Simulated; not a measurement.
# The (100) face of bcc Ta (8-atom slab): surface electronic structure, part 2 of 3

Aim: the bands that angle-resolved photoemission would see on the (100) face of bcc Ta (8-atom slab), and the vacuum level. Spin–orbit coupling is left out of the bands unless a step names it.

DFT, PBEsol, plane-wave PAW, scalar-relativistic; PAW set soft_1.

So far, work function, upper face (eV): step 2 (relaxing the atoms) 3.87.

## (3) Bands by layer

This is the main run. States are solved along the surface zone's path and weighed by where they lie along the normal, since photoemission sees the top layers.

File input.yaml:

```yaml
crystal:
  lattice:
    - [3.30256, 0.0, 0.0]
    - [0.0, 3.30256, 0.0]
    - [0.0, 0.0, 24.55896]
  atoms:
    - { symbol: Ta, position: [1.0, 1.0, 0.7256981381] }
    - { symbol: Ta, position: [0.5, 0.5, 0.6679971872] }
    - { symbol: Ta, position: [1.0, 1.0, 0.6014566311] }
    - { symbol: Ta, position: [0.5, 0.5, 0.533618687] }
    - { symbol: Ta, position: [1.0, 1.0, 0.466381313] }
    - { symbol: Ta, position: [0.5, 0.5, 0.3985433689] }
    - { symbol: Ta, position: [1.0, 1.0, 0.3320028128] }
    - { symbol: Ta, position: [0.5, 0.5, 0.2743018619] }
kpoints:
  mp_grid: { grid: [12, 12, 1] }
scf:
  occupations: { method: fermi_dirac, width: 0.05 }
  n_extra_bands: 10
hamiltonian:
  xc: pbesol
  pseudopotentials: { kind: paw, paw: { folder: soft_1 }, xc_functional: pbe }
output:
  forces: true
  write_potential: true
  volumetric_format: []
  dos:
    projected: true
    de: 0.05
    e_range: [-30, 12]
    method: { smearing: { sigma: 0.15, scheme: gaussian } }
  eigenstates:
    kpoints:
      - [0.5, 0.5, 0.0]
      - [0.475, 0.475, 0.0]
      - [0.45, 0.45, 0.0]
      - [0.425, 0.425, 0.0]
      - [0.4, 0.4, 0.0]
      - [0.375, 0.375, 0.0]
      # [... 40 more points ...]
      - [0.5, 0.42857143, 0.0]
      - [0.5, 0.46428571, 0.0]
    e_range: [-8.0, 4.0]
    unfold:
      supercell_matrix: [[1, 0, 0], [0, 1, 0], [0, 0, 1]]
      layers:
        axis: 3
        edges: [0.111429, 0.365273, 0.409028, 0.590972, 0.634727, 0.888571]
```

Command:

```sh
> dft run input.yaml --threads 8 --pin off --max-ram 22528MiB --backend cpu --events-out ev --progress --plain --runs-dir out
```

Numbers of over 12 decimals in the logs are rounded to 6 here.

Output:

```text
[...]
Crystal: 8 atoms, lattice volume = 267.862 Å³
Basis set: ecut = 420 eV, 5307 PW (Γ), exchange–correlation on 48×48×360 points (8 copies of the dense FFT grid, shifted against one another)
Bands: 62, of which v1, the nominal top of the filled ones, is band 52 counted from 1 (51 counted from 0)
Symmetry: 16 space group operations
[...]
k-points: 28 of 144
[...]
SCF iter   1: F=—  HF=-78461.922802 eV  |F-HF|=—  |Δ(HF+E_count)|=         —  Δρ=4.81e-2  dr2=9.24e1  ethr=3.10e-3  ⟨swp⟩=9.6  Hψ=8409  notcnv=0  defer=6
[...]
SCF iter  12: F=-78455.526379 eV  HF=-78455.526379 eV  |F-HF|=8.99e-9  |Δ(HF+E_count)|=   4.34e-9  Δρ=1.48e-6  dr2=1.22e-8  ethr=9.62e-11  ⟨swp⟩=23.5  Hψ=15975  notcnv=0
SCF 1 converged in 12 iterations: F = -78455.526379 eV  dr2 = 1.22e-8
[...]
NSCF: frozen V_eff on 48 k-points
[...]
SCF converged after 12 iterations
Free energy (F): -78455.526379 eV
[...]
Internal energy: -78455.458674 eV  (E = F + TS)
E sigma→0 (E₀):  -78455.492526 eV
Entropy (-TS):   -0.067706 eV (-8.463 meV/atom)
Fermi energy:    8.267987 eV
[...]
--- Forces (eV/Å), atoms counted from 1 ---
  atom   1  Ta     0.00000000     0.00000000    -0.03284122
  atom   2  Ta     0.00000000     0.00000000     0.04097911
  atom   3  Ta     0.00000000     0.00000000    -0.01997047
  atom   4  Ta    -0.00000000    -0.00000000    -0.49137450
  atom   5  Ta    -0.00000000    -0.00000000     0.49137450
  atom   6  Ta    -0.00000000     0.00000000     0.01997047
  atom   7  Ta     0.00000000     0.00000000    -0.04097911
  atom   8  Ta     0.00000000     0.00000000     0.03284122
  max |Σ_I F_I| component: 6.94e-18 eV/Å
--- Band table (eV; the first three rows and the last of 28) ---
  k-point 0: bands = [... 48 lower, 8.7794, 8.9011, 8.9011, 8.9029, 8.9029, 9.0354, 9.0354, 9.1657, ... 6 higher]
  k-point 1: bands = [... 48 lower, 8.3431, 8.6841, 8.6848, 8.7508, 8.8617, 9.1128, 9.2157, 9.2167, ... 6 higher]
  k-point 2: bands = [... 48 lower, 8.1026, 8.1111, 8.3547, 8.5951, 8.7629, 8.8387, 9.1292, 9.5215, ... 6 higher]
  k-point 27: bands = [... 48 lower, 7.3409, 7.3409, 8.0515, 8.0515, 9.1116, 9.1116, 10.4976, 10.4976, ... 6 higher]
```

Wall time 11 s (8 threads of Intel Xeon at 2.80GHz (Skylake/Cascade Lake), shared host); peak memory 1.3 GiB; 77 s of CPU time.

Numbers from this step:

| Quantity | Value |
| --- | --- |
| free energy | -78455.5264 eV |
| energy at zero smearing | -78455.4925 eV |
| smearing term TS | 0.06771 eV |
| Fermi energy | 8.268 eV |
| zero of energy | Fermi level |
| share of occupied states in no projected shell | 0.0165 of the occupied states in the window |
| DOS at the Fermi level | 8.149 states/eV/cell |
| work function, upper face | 3.864 eV |
| work function, lower face | 3.864 eV |

A(k,E), total over k along the path and E. Zero: Fermi level.

Ten even steps from '0' (0.0 eV⁻¹) to '9' (11.5 eV⁻¹), each cell a mean:
```
142012101132124235432200001331
004101111235653442222231022210
210442223457775312323445422112
121024445568985442233234532121
112100124665456434632233233201
232322355342224653245533344332
345666643410001266643222366543
989999543000000124456765334678
887655432111111111244457755898
223334531000000111110001124222
122344454332122112100000133221
001233235433334443221113332000
332211111343334443223444643333
122110101113331111223445323221
211111010111111111245431000012
000001101000000001220000000000
000000100100000110200000000000
000000010011111001000000000000
000000011000000011000000000000
000000001110000110000000000000
000000000111111100000000000000
000000000011111000000000000000
```
Columns: k along the path (Å⁻¹) from 0 to 3.25; rows upwards: E (eV) from -7.7 to 2.03.

A(k,E), top over k along the path and E. Zero: Fermi level.

Values in eV⁻¹, 12 rows by 16 columns, each cell a mean:
```
0.84 1.27 0.70 0.67 0.54 0.86 1.05 0.99 1.30 1.26 0.79 0.56 0.39 0.56 1.28 0.74
0.34 0.88 1.73 1.69 1.91 1.99 2.62 2.15 1.08 0.69 0.78 0.89 1.59 1.56 0.80 0.34
0.47 0.37 0.35 0.65 1.21 1.80 1.86 2.10 1.43 1.02 0.96 0.97 0.78 0.86 0.54 0.48
1.40 1.61 1.37 1.31 1.19 0.83 0.24 0.41 1.49 2.08 1.54 1.07 0.80 0.95 1.58 1.41
2.17 2.19 2.22 1.44 0.68 0.26 0.23 0.25 0.45 0.81 1.44 1.81 1.95 1.75 1.92 2.16
0.75 0.88 1.32 1.75 1.02 0.54 0.38 0.42 0.51 0.44 0.21 0.15 0.29 1.02 0.96 0.75
0.62 0.63 0.59 0.59 1.15 1.28 1.03 1.15 1.27 0.93 0.93 1.02 1.20 1.19 0.72 0.62
0.51 0.49 0.41 0.32 0.33 0.58 0.87 0.76 0.48 0.63 0.86 1.13 1.06 0.45 0.45 0.51
0.06 0.06 0.19 0.36 0.31 0.14 0.22 0.18 0.22 0.44 0.57 0.25 0.08 0.04 0.04 0.06
0.02 0.02 0.02 0.22 0.30 0.33 0.33 0.34 0.30 0.36 0.06 0.03 0.02 0.02 0.02 0.02
0.01 0.01 0.01 0.03 0.29 0.30 0.12 0.21 0.37 0.09 0.02 0.02 0.01 0.01 0.01 0.01
0.01 0.01 0.01 0.01 0.05 0.26 0.42 0.35 0.11 0.01 0.01 0.01 0.01 0.01 0.01 0.01
```
Columns: k along the path (Å⁻¹) from 0 to 3.25; rows upwards: E (eV) from -7.7 to 2.03.

A(k,E), middle over k along the path and E. Zero: Fermi level.

Ten even steps from '_' (0.01 eV⁻¹) to '@' (4.65 eV⁻¹), each cell a mean:
```
________________....==--..::==::--====--::::________________
__________________::::==**==::::::..::::....::______________
--..____________....::======--::....::::--==----..______..--
..--::________....::==##%%##++====::::----::--::::..__::--..
....--::____....==**==::..::------++##==::::--==--::----__..
::::::==--::--****::........::------::==++++----==++++--::::
::::==++%%##%%++::::..________..----::......::::==##**==--::
++++##%%%%@@++--..______________..::::::--====++----++++==++
@@@@**==----==--..................__..::--::--======--**@@@@
::::::::....::--::____________..____....__________..::::::::
..::::----::::::--==--::::::::....::::____________..--::::..
______..::--..::--::::--------====--::::..______..--..______
................__::::::::::--::........::--==++##--........
..::::..____..__..__....::....____......--======::::----::..
::........__________..................====--::__________..::
__________..______________________....::____________________
____________..____..____________..__..______________________
______________..____..........____..________________________
______________..__________________..________________________
________________..______________..__________________________
__________________..__________..____________________________
____________________..........______________________________
```
Columns: k along the path (Å⁻¹) from 0 to 3.25; rows upwards: E (eV) from -7.7 to 2.03.

Peaks of A(k,E) at the labelled points: for each region the eleven nearest the zero at most, each over 6 % of that point's highest, and the highest may be left out; weight and spread sum the levels within three half widths or 0.3 eV, so near peaks share levels. Peaks of the spectral function, the first 40 of 81 rows:

| point | weight on | E (eV) | A (1/eV) | weight near the peak | rms spread of levels (eV) |
| --- | --- | --- | --- | --- | --- |
| M | total | -4.22 | 6.536 | 2 | 0 |
| M | total | -3.56 | 6.658 | 2 | 0 |
| M | total | -2.38 | 6.918 | 2 | 0 |
| M | total | -1.64 | 15.67 | 8 | 0.108 |
| M | total | -1.44 | 16.86 | 10 | 0.15 |
| M | total | -0.94 | 7.774 | 2 | 0 |
| M | total | -0.22 | 6.8 | 2 | 0 |
| M | total | 0.84 | 6.594 | 2 | 0 |
| M | top | -4.22 | 1.085 | 0.323 | 0 |
| M | top | -3.56 | 2.056 | 0.627 | 0 |
| M | top | -2.38 | 2.035 | 0.602 | 0 |
| M | top | -1.42 | 4.357 | 2.314 | 0.139 |
| M | top | -1.28 | 3.833 | 1.907 | 0.088 |
| M | top | -0.94 | 2.556 | 0.674 | 0 |
| M | top | -0.22 | 1.553 | 0.45 | 0 |
| M | top | 0.84 | 0.895 | 0.258 | 0 |
| M | middle | -4.22 | 3.037 | 0.947 | 0 |
| M | middle | -3.56 | 0.927 | 0.253 | 0 |
| M | middle | -2.38 | 2.63 | 0.76 | 0 |
| M | middle | -1.64 | 8.225 | 3.361 | 0.096 |
| M | middle | -1.46 | 4.814 | 3.531 | 0.118 |
| M | middle | -0.92 | 2.086 | 0.543 | 0 |
| M | middle | -0.22 | 2.399 | 0.71 | 0 |
| M | middle | 0.84 | 3.894 | 1.208 | 0 |
| Γ | total | -4.54 | 3.479 | 1 | 0 |
| Γ | total | -3.78 | 5.951 | 3 | 0.111 |
| Γ | total | -3.28 | 6.644 | 2 | 0.029 |
| Γ | total | -2.9 | 4.995 | 2 | 0.07 |
| Γ | total | -2.8 | 4.835 | 2 | 0.07 |
| Γ | total | -1.78 | 3.379 | 1 | 0 |
| Γ | total | -0.32 | 4.081 | 1 | 0 |
| Γ | total | 0.04 | 7.453 | 2 | 0.014 |
| Γ | total | 0.64 | 18.16 | 10 | 0.145 |
| Γ | total | 1.42 | 12.13 | 4 | 0.036 |
| Γ | top | -5.9 | 0.982 | 0.3 | 0 |
| Γ | top | -4.54 | 0.829 | 0.235 | 0 |
| Γ | top | -3.8 | 1.795 | 0.818 | 0.099 |
| Γ | top | -3.26 | 1.844 | 0.547 | 0.023 |
| Γ | top | -2.8 | 1.234 | 0.473 | 0.069 |
| Γ | top | -1.78 | 0.581 | 0.165 | 0 |

The DOS has structure finer than the step of the table below, so its rows give means over 0.5 eV, whole bins alone (the curve runs from -9.57 to 1.82 eV). Peaks (eV: height): total -3.17: 8.33, -1.57: 13.6, -0.88: 13.1, 0.62: 10.8; Ta 5d -3.08: 6.59, -1.57: 13.0, -0.88: 11.8, 0.62: 9.49; Ta 6s -5.47: 1.43, -4.28: 2.21, -3.27: 1.81, -0.07: 0.973; Ta 6p* -0.88: 0.549, -0.38: 0.646, 0.62: 0.813, 1.62: 0.792.

* holds the states left over by the projection beside any projected weight of its own. The DOS by E, zero at the Fermi level; means over each step; values in states/eV/cell:

| E (eV) | total | Ta 5d | Ta 6s | Ta 6p* |
| --- | --- | --- | --- | --- |
| -8.5 | 0 | 0 | 0 | 0 |
| -8.0 | 0.0257 | 4.2e-5 | 0.0254 | 2.4e-4 |
| -7.5 | 0.252 | 9.9e-4 | 0.248 | 0.00324 |
| -7.0 | 0.547 | 0.00800 | 0.528 | 0.0113 |
| -6.5 | 0.722 | 0.0261 | 0.676 | 0.0197 |
| -6.0 | 0.820 | 0.0606 | 0.734 | 0.0252 |
| -5.5 | 1.32 | 0.164 | 1.12 | 0.0432 |
| -5.0 | 1.44 | 0.333 | 1.06 | 0.0438 |
| -4.5 | 3.42 | 1.55 | 1.79 | 0.0823 |
| -4.0 | 4.78 | 3.04 | 1.65 | 0.0836 |
| -3.5 | 7.17 | 5.38 | 1.66 | 0.125 |
| -3.0 | 7.96 | 6.48 | 1.32 | 0.161 |
| -2.5 | 5.56 | 4.84 | 0.604 | 0.118 |
| -2.0 | 6.25 | 5.88 | 0.221 | 0.146 |
| -1.5 | 12.3 | 11.7 | 0.274 | 0.287 |
| -1.0 | 11.8 | 10.9 | 0.548 | 0.425 |
| -0.5 | 10.8 | 9.39 | 0.864 | 0.549 |
| 0.0 | 8.01 | 6.68 | 0.786 | 0.542 |
| 0.5 | 8.83 | 7.64 | 0.513 | 0.678 |
| 1.0 | 7.20 | 6.25 | 0.471 | 0.476 |
| 1.5 | 5.14 | 4.05 | 0.474 | 0.617 |

This run's widths, added to any smearing of the DOS itself: Gaussian 0.2 eV, Lorentzian 0.05 eV plus 0.05 an eV of depth. Intensity against binding energy, zero at the Fermi level; values in % of the maximum within 13 eV:

| binding energy (eV) | 21.2 eV | 100 eV | 150 eV | 1486.7 eV | 9251.7 eV |
| --- | --- | --- | --- | --- | --- |
| -1.0 | 0.963 | 0.969 | 1.02 | 0.984 | 1.05 |
| -0.5 | 1.92 | 1.92 | 2.02 | 1.96 | 2.08 |
| 0.0 | 35.2 | 35.0 | 37.0 | 36.1 | 38.6 |
| 0.5 | 81.4 | 80.9 | 84.1 | 82.9 | 86.6 |
| 1.0 | 94.7 | 94.5 | 95.9 | 95.3 | 97.0 |
| 1.5 | 99.3 | 99.1 | 99.2 | 99.3 | 99.3 |
| 2.0 | 52.3 | 53.4 | 53.5 | 52.2 | 52.8 |
| 2.5 | 43.2 | 43.5 | 45.8 | 44.2 | 47.1 |
| 3.0 | 53.1 | 53.8 | 58.6 | 55.0 | 61.2 |
| 3.5 | 43.9 | 45.8 | 51.4 | 46.1 | 54.0 |
| 4.0 | 25.7 | 26.9 | 33.0 | 28.2 | 36.5 |
| 4.5 | 13.8 | 15.3 | 21.6 | 16.4 | 25.2 |
| 5.0 | 4.73 | 5.94 | 10.2 | 6.46 | 12.6 |
| 5.5 | 2.47 | 3.67 | 7.74 | 4.10 | 9.93 |
| 6.0 | 1.30 | 2.19 | 5.14 | 2.49 | 6.72 |
| 6.5 | 0.780 | 1.53 | 4.00 | 1.77 | 5.34 |
| 7.0 | 0.495 | 1.06 | 2.92 | 1.25 | 3.96 |
| 7.5 | 0.336 | 0.637 | 1.64 | 0.748 | 2.23 |
| 8.0 | 0.250 | 0.354 | 0.706 | 0.394 | 0.909 |
| 8.5 | 0.200 | 0.243 | 0.388 | 0.259 | 0.470 |
| 9.0 | 0.166 | 0.192 | 0.281 | 0.202 | 0.331 |
| 9.5 | 0.141 | 0.158 | 0.221 | 0.166 | 0.256 |

Maxima picked by a test of local sharpness, so broad peaks and shoulders can be missing; peaks within 0.45 eV of a curve's cut are left out. Valence peaks, by row:

| photon energy (eV) | binding energy (eV) | height (% of the maximum within 13 eV) | main shell | its share (%) |
| --- | --- | --- | --- | --- |
| 21.2 | 3 | 53.15 | Ta 5d | 99.79 |
| 21.2 | 1.55 | 100 | Ta 5d | 99.88 |
| 21.2 | 0.9 | 96.51 | Ta 5d | 99.78 |
| 100 | 3.05 | 54.01 | Ta 5d | 96.57 |
| 100 | 1.55 | 100 | Ta 5d | 99.43 |
| 100 | 0.9 | 96.44 | Ta 5d | 98.82 |
| 150 | 3.1 | 59.18 | Ta 5d | 86.78 |
| 150 | 1.55 | 100 | Ta 5d | 97.82 |
| 150 | 0.9 | 98.34 | Ta 5d | 95.58 |
| 150 | 0.45 | 84.27 | Ta 5d | 93.52 |
| 1487 | 3 | 55.09 | Ta 5d | 96.1 |
| 1487 | 1.55 | 100 | Ta 5d | 99.3 |
| 1487 | 0.9 | 97.32 | Ta 5d | 98.59 |
| 1487 | 0.45 | 83.01 | Ta 5d | 97.9 |
| 9252 | 3.1 | 61.9 | Ta 5d | 82.99 |
| 9252 | 1.55 | 100 | Ta 5d | 97.06 |
| 9252 | 0.9 | 99.64 | Ta 5d | 94.18 |
| 9252 | 0.45 | 86.98 | Ta 5d | 91.47 |

From the Fermi level. Planar mean, electrostatic potential against z:

| z (Å) | planar mean, electrostatic potential (eV) |
| --- | --- |
| 0.0 | 3.86 |
| 0.5 | 3.86 |
| 1.0 | 3.86 |
| 1.5 | 3.86 |
| 2.0 | 3.86 |
| 2.5 | 3.86 |
| 3.0 | 3.85 |
| 3.5 | 3.83 |
| 4.0 | 3.75 |
| 4.5 | 3.54 |
| 5.0 | 2.91 |
| 5.5 | 1.13 |
| 6.0 | -3.98 |
| 6.5 | -11.3 |
| 7.0 | -12.4 |
| 7.5 | -10.4 |
| 8.0 | -12.3 |
| 8.5 | -10.4 |
| 9.0 | -7.10 |
| 9.5 | -11.0 |
| 10.0 | -11.4 |
| 10.5 | -6.92 |
| 11.0 | -9.13 |
| 11.5 | -11.9 |
| 12.0 | -8.22 |
| 12.5 | -7.73 |
| 13.0 | -11.8 |
| 13.5 | -9.72 |
| 14.0 | -6.74 |
| 14.5 | -11.0 |
| 15.0 | -11.4 |
| 15.5 | -7.35 |
| 16.0 | -9.84 |
| 16.5 | -12.5 |
| 17.0 | -10.5 |
| 17.5 | -12.1 |
| 18.0 | -11.9 |
| 18.5 | -4.93 |
| 19.0 | 0.771 |
| 19.5 | 2.79 |
| 20.0 | 3.50 |
| 20.5 | 3.74 |
| 21.0 | 3.82 |
| 21.5 | 3.85 |
| 22.0 | 3.86 |
| 22.5 | 3.86 |
| 23.0 | 3.86 |
| 23.5 | 3.86 |
| 24.0 | 3.86 |

Shapes are the site's partial DOS without matrix elements, which overweights lines from ligand s bands. The intensity, Ta L-beta5 by emission energy less the core level's binding energy, zero at the Fermi level; read off at these points:

| emission energy less the core level's binding energy (eV) | intensity, Ta L-beta5 (% of the unpolarised maximum) |
| --- | --- |
| -9.50 | 12.2 |
| -9.00 | 13.9 |
| -8.50 | 15.9 |
| -8.00 | 18.4 |
| -7.50 | 21.5 |
| -7.00 | 25.3 |
| -6.50 | 29.9 |
| -6.00 | 35.7 |
| -5.50 | 42.6 |
| -5.00 | 50.7 |
| -4.50 | 59.7 |
| -4.00 | 69.3 |
| -3.50 | 78.7 |
| -3.00 | 87.2 |
| -2.50 | 94.2 |
| -2.00 | 98.7 |
| -1.58 | 100.0 |
| -1.50 | 99.9 |
| -1.00 | 97.1 |
| -0.50 | 90.2 |
| 0.00 | 80.2 |
| 0.50 | 68.8 |
| 1.00 | 57.6 |

Window up to 1.8 eV. Shell moments, by row:

| element | shell | occupied states an atom | centre of occupied part (eV) | rms width of occupied part (eV) | centre up to the window's top (eV) | rms width up to the window's top (eV) |
| --- | --- | --- | --- | --- | --- | --- |
| Ta | 6s | 0.8623 | -3.897 | 1.857 | -3.312 | 2.353 |
| Ta | 6p* | 0.1524 | -1.718 | 1.587 | -0.4444 | 1.811 |
| Ta | 5d | 3.982 | -1.847 | 1.226 | -1.156 | 1.604 |

Recipe: projected DOS times atomic cross section and asymmetry factor (unpolarised light, 54.7° from the beam), occupied states only, Fermi edge at 20 K, a Lorentzian width of 0.05 eV growing by 0.05 eV per eV of binding energy, and a resolution of 0.2 eV. Each atom is damped by exp[−depth/(λ cos θ)], θ = 0° from the normal, λ from the universal curve. The files freeze Ta 4f, so the spectra stop above those lines. Curves are cut 10 eV under the photon energy, above any shell that the free atom's threshold puts out of reach, or at the lower edge of the window: 9.6 eV at 21.2 eV, 9.6 eV at 100 eV, 9.6 eV at 150 eV, 9.6 eV at 1486.7 eV and 9.6 eV at 9251.7 eV. A star in tables and legends marks shells that hold the states left over by the projection (1.7 % of the filled ones), a stand-in for orbitals that the files don't project on. Matrix elements of the solid and inelastic losses aren't modelled, nor non-dipole terms, which matter above 3 keV.

How the area divides among the shells (%):

| shell | 21.2 eV | 100 eV | 150 eV | 1486.7 eV | 9251.7 eV |
| --- | --- | --- | --- | --- | --- |
| Ta 6s | 0.1 | 3.1 | 11.6 | 3.8 | 15.3 |
| Ta 5d | 99.7 | 96.7 | 87.8 | 95.9 | 83.9 |

Regions along c: top from 15.6 to 21.8 Å, middle from 10.0 to 14.5 Å.

States with weight above 0.08 nearest the zero at M of the zone, within the window kept, -7.7 to 2.1 eV (levels that the program groups as degenerate share a row):

| E (eV) | weight, total | weight, top | weight, middle |
| --- | --- | --- | --- |
| -3.56 | 2.00 | 0.63 | 0.25 |
| -2.38 | 2.00 | 0.60 | 0.76 |
| -1.66 | 2.00 | 0.29 | 0.90 |
| -1.65 | 2.00 | 0.12 | 1.49 |
| -1.45 | 2.00 | 0.45 | 0.65 |
| -1.43 | 2.00 | 0.62 | 0.32 |
| -1.26 | 2.00 | 0.84 | 0.17 |
| -0.93 | 2.00 | 0.67 | 0.54 |
| -0.22 | 2.00 | 0.45 | 0.71 |
| 0.84 | 2.00 | 0.26 | 1.21 |

States with weight above 0.08 nearest the zero at Γ of the zone, within the window kept, -7.7 to 2.1 eV (levels that the program groups as degenerate share a row):

| E (eV) | weight, total | weight, top | weight, middle |
| --- | --- | --- | --- |
| -0.32 | 1.00 | 0.19 | 0.31 |
| 0.02 | 1.00 | 0.49 | 0.01 |
| 0.05 | 1.00 | 0.48 | 0.01 |
| 0.43 | 1.00 | 0.34 | 0.16 |
| 0.51 | 1.00 | 0.41 | 0.05 |
| 0.63 | 2.00 | 0.12 | 1.50 |
| 0.64 | 2.00 | 0.35 | 0.76 |
| 0.77 | 2.00 | 0.78 | 0.14 |
| 0.90 | 2.00 | 0.82 | 0.23 |
| 1.36 | 1.00 | 0.28 | 0.40 |

States with weight above 0.08 nearest the zero at X of the zone, within the window kept, -7.7 to 2.1 eV (levels that the program groups as degenerate share a row):

| E (eV) | weight, total | weight, top | weight, middle |
| --- | --- | --- | --- |
| -3.40 | 2.00 | 0.89 | 0.16 |
| -1.61 | 2.00 | 0.51 | 0.67 |
| -1.39 | 2.00 | 0.58 | 0.43 |
| -1.28 | 2.00 | 0.65 | 0.25 |
| -1.05 | 2.00 | 0.56 | 0.49 |
| -0.30 | 2.00 | 0.48 | 0.99 |
| -0.23 | 2.00 | 0.51 | 0.88 |
| 0.73 | 2.00 | 0.39 | 0.84 |
| 0.85 | 2.00 | 0.37 | 0.72 |
| 1.68 | 2.00 | 0.36 | 0.83 |

The largest force component on a free atom is 0.041 eV/Å, a little over the usual target of 0.03 eV/Å. At the Fermi level the DOS is 8.15 states/eV a cell, and on the broadened curves Ta 5d holds 83 % of the total there.

[end of part 2 of 3]

[Logs are printed without paths, hosts, clocks, repeated set-up lines and the standing remarks that a program may print on its own settings, such as how far it seeks lower states.]

[Hosts, paths, dates, database ids (printed as entryN), source tags and the programs' standing remarks are cut or masked in the printed files.]

[Maps of the electrostatic potential energy from the program leave out the sawtooth potential of an applied field or a dipole correction, so their vacuum need not be flat; work functions include it.]
